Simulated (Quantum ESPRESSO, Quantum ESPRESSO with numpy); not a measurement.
# MgS: polar coupling, polarons and model mobilities, part 2 of 2

Aim: how strongly do carriers in MgS couple to the lattice, and what mobility can be expected? The cell was relaxed beforehand at this level; its volume lies 0.9 % under that of the starting entry.

Quantum ESPRESSO 7.5; DFT PBEsol, scalar-relativistic, plane waves, GBRV ultrasoft pseudopotentials.

So far, mean eps_0 (ions relaxed, fixed cell): step 6 (dynmat.x) 6.78.

## (8) Polaron and mobility models

The masses and dielectric data now enter closed formulas: Feynman's polaron for polar coupling, and, with the potentials and the stiffness, relaxation times for acoustic, polar and impurity scattering.

This step: DFT PBEsol, scalar-relativistic, plane waves, GBRV ultrasoft pseudopotentials (Quantum ESPRESSO with numpy post-processing).

Numbers from this step:

```yaml
electron_hydrogenic_level: 73.9 meV, effective-mass donor or acceptor, conductivity mass and static constant
electron_bohr_radius: 14.4 Å
froehlich_estimate_of_the_gap_shift: -166.9 meV, zero-point, weak-coupling estimate
```

Parabolic valleys; elastic rates added, polar scattering with in-scattering (Rode's ladder). Electrons at 300 K, model:

| n = N_ionised (cm^-3) | mobility (cm²/Vs) | \|S\| (uV/K) | conductivity (S/cm) | power factor (uW/cm K²) |
| --- | --- | --- | --- | --- |
| 1.00e15 | 373 | 858 | 0.0598 | 0.044 |
| 1.00e16 | 353 | 662 | 0.565 | 0.248 |
| 1.00e17 | 280 | 474 | 4.49 | 1.01 |
| 1.00e18 | 176 | 295 | 28.2 | 2.46 |
| 1.00e19 | 122 | 136 | 195 | 3.61 |
| 1.00e20 | 99.5 | 42 | 1590 | 2.78 |

Parabolic valleys; elastic rates added, polar scattering with in-scattering (Rode's ladder). Holes at 300 K, model:

| n = N_ionised (cm^-3) | mobility (cm²/Vs) | \|S\| (uV/K) | conductivity (S/cm) | power factor (uW/cm K²) |
| --- | --- | --- | --- | --- |
| 1.00e15 | 9.32 | 1271 | 0.00149 | 0.00241 |
| 1.00e16 | 9.27 | 1073 | 0.0149 | 0.0171 |
| 1.00e17 | 9 | 877 | 0.144 | 0.111 |
| 1.00e18 | 7.98 | 686 | 1.28 | 0.601 |
| 1.00e19 | 6.11 | 501 | 9.79 | 2.46 |
| 1.00e20 | 5.42 | 301 | 86.9 | 7.89 |

Isotropic Froehlich model, one effective LO mode; binding, v, w, mass and radius near 0 K, while the mobility takes v and w at 300 K. Polarons, by row:

| carrier | Froehlich alpha | alpha hw (meV) | Feynman binding energy (meV) | v | w | model mass v²/w² (band masses) | radius (Å) | Hellwarth mobility at 300 K (cm²/Vs) |
| --- | --- | --- | --- | --- | --- | --- | --- | --- |
| electron | 0.725 | 37.9 | 38.4 | 3.03 | 2.85 | 1.12 | 51.1 | 198 |
| hole | 2.47 | 129 | 135 | 3.28 | 2.59 | 1.6 | 7.82 | 6.62 |

300 K, model. The mobility by carriers; values in cm²/Vs:

| carriers (cm^-3) | electron, mobility | hole, mobility |
| --- | --- | --- |
| 1.0e15 | 373 | 9.32 |
| 1.0e16 | 353 | 9.27 |
| 1.0e17 | 280 | 9 |
| 1.0e18 | 176 | 7.98 |
| 1.0e19 | 122 | 6.11 |
| 1.0e20 | 99.5 | 5.42 |

Models at n = N_ionised = 1e16 cm^-3; no intervalley or optical deformation scattering. Electron mobility against temperature; values in cm²/Vs:

| temperature (K) | Hellwarth polaron | acoustic | polar optical | impurity | total |
| --- | --- | --- | --- | --- | --- |
| 100 | 5080 | 2.6e5 | 31100 | 6750 | 4620 |
| 150 | 945 | 1.4e5 | 3870 | 10500 | 2240 |
| 200 | 426 | 91700 | 1260 | 14500 | 1010 |
| 300 | 198 | 49900 | 380 | 23500 | 353 |
| 400 | 135 | 32400 | 205 | 33200 | 198 |
| 500 | 107 | 23200 | 144 | 43800 | 140 |
| 700 | 80.9 | 14000 | 97.7 | 66600 | 96.3 |

Models at n = N_ionised = 1e16 cm^-3; no intervalley or optical deformation scattering. The hole mobility by temperature; values in cm²/Vs:

| temperature (K) | Hellwarth polaron | acoustic | polar optical | impurity | total |
| --- | --- | --- | --- | --- | --- |
| 100 | 170 | 102 | 1570 | 2550 | 81.9 |
| 150 | 31.4 | 55.7 | 196 | 4200 | 39.1 |
| 200 | 14.1 | 36.2 | 63.8 | 6020 | 21.2 |
| 300 | 6.62 | 19.7 | 19.2 | 10100 | 9.27 |
| 400 | 4.64 | 12.8 | 10.4 | 14600 | 5.58 |
| 500 | 3.77 | 9.16 | 7.24 | 19500 | 3.96 |
| 700 | 2.97 | 5.53 | 4.92 | 30300 | 2.52 |

Formulas: α = (e²/4πε₀ħ)(1/ε∞ − 1/ε₀)√(m/2ħω) with the density-of-states mass of one valley; Feynman's variational v and w at temperature (Ōsaka), with Hellwarth's mobility on the conductivity mass; acoustic rate ∝ D² kT g(E)/C; Brooks–Herring impurities; elastic rates added at each energy, and the polar term solved with its in-scattering on Rode's ladder of energies E ± ħω; hydrogenic level 13.6 eV · m/ε₀² on the conductivity mass.

The models took:

| Item | Value |
| --- | --- |
| masses from | DFT PBEsol, scalar-relativistic, plane waves, GBRV ultrasoft pseudopotentials  |
| coupling from | DFT PBEsol, scalar-relativistic, plane waves, GBRV ultrasoft pseudopotentials  |
| ε∞ | 4.21  |
| ε static | 6.777  |
| LO energy | 52.33 meV, effective (Hellwarth-Biaggio B) |
| longitudinal modulus | 85.4 GPa |
| potential reference | deepest semicore band  |
| electron DOS mass | 0.25 m_e, one valley and band |
| electron conductivity mass | 0.25 m_e |
| electron valleys or bands | 1  |
| electron deformation potential | 1.83 eV (0.5 at least) |
| hole DOS mass | 2.91 m_e, one valley and band |
| hole conductivity mass | 1.45 m_e |
| hole valleys or bands | 3  |
| hole deformation potential | 6.07 eV (0.5 at least) |

## (9) Results

| Property | Result |
| --- | --- |
| electron polaron | α = 0.725, binding 38.4 meV, Hellwarth mobility (polar modes) 198 cm²/Vs at 300 K |
| hole polaron | α = 2.47, binding 135 meV, Hellwarth mobility (polar modes) 6.62 cm²/Vs at 300 K |
| electron mobility, model, 300 K, 1e17 cm⁻³ | 280 cm²/Vs |
| hole mobility, model, 300 K, 1e17 cm⁻³ | 9 cm²/Vs |
| electron hydrogenic level | 73.9 meV, effective-mass donor or acceptor, conductivity mass and static constant |
| electron bohr radius | 14.4 Å |
| Fröhlich estimate of the gap shift | -166.9 meV, zero-point, weak-coupling estimate |

The electron couples weakly to the polar modes (α under 1), and a band picture holds. The hole couples with intermediate strength, and forms a large polaron of raised mass. The continuum model cannot tell whether a carrier traps itself on a few atoms, as holes do in many halides and oxides. Two models stand side by side: the polaron model dresses the carrier and counts polar modes alone, while the relaxation-time model keeps the bare mass and adds acoustic and impurity scattering, so their mobilities need not agree. Hellwarth's formula also reads low where kT is well under the phonon energy, by about 3kT/2ħω. For electrons at 300 K and 1e16 cm⁻³ the polar optical scattering limits the model's mobility. For holes at 300 K and 1e16 cm⁻³ the polar optical scattering limits the model's mobility. These are closed-form models on parabolic, isotropic bands, good for trends. They leave out intervalley, optical deformation and piezoelectric scattering, so where polar coupling is weak the mobilities can be several times too high, for holes up to ten times. Semilocal functionals usually give gaps that are too small, and light masses that are too light along with them. Without spin–orbit coupling the valence top is threefold; the coupling would split off one band and change the heavy-hole masses.

Wall times in the study that this comes from, which may hold more runs than are used here (PBEsol, MgS, 2 atoms, cutoff 45 Ry), on shared hosts:

| program | run | k-mesh | hardware | runs | wall time |
| --- | --- | --- | --- | --- | --- |
| Quantum ESPRESSO's pw.x | SCF | 6×6×6 | 4 MPI ranks of Arm Neoverse V2 | 1 | 3.2 s |
| Quantum ESPRESSO's pw.x | bands at fixed density | – | 4 MPI ranks of Arm Neoverse V2 | 1 | 15 s |
| Quantum ESPRESSO's ph.x | phonons by linear response | 6×6×6 | 4 MPI ranks of Arm Neoverse V2 | 1 | 37 s |
| Quantum ESPRESSO's dynmat.x | zone-centre modes, IR and Raman | 6×6×6 | 1 thread of Arm Neoverse V2 | 2 | 0.46 to 0.47 s each |

Each time is that of one step. Some steps read the files of earlier runs, which need not all be listed here.

[Launcher and loader lines and one remark on files are left out of these logs.]

[Logs are printed without paths, hosts, clocks, repeated set-up lines and the standing remarks that a program may print on its own settings, such as how far it seeks lower states.]

[Hosts, paths, dates, database ids (printed as entryN), source tags and the programs' standing remarks are cut or masked in the printed files.]
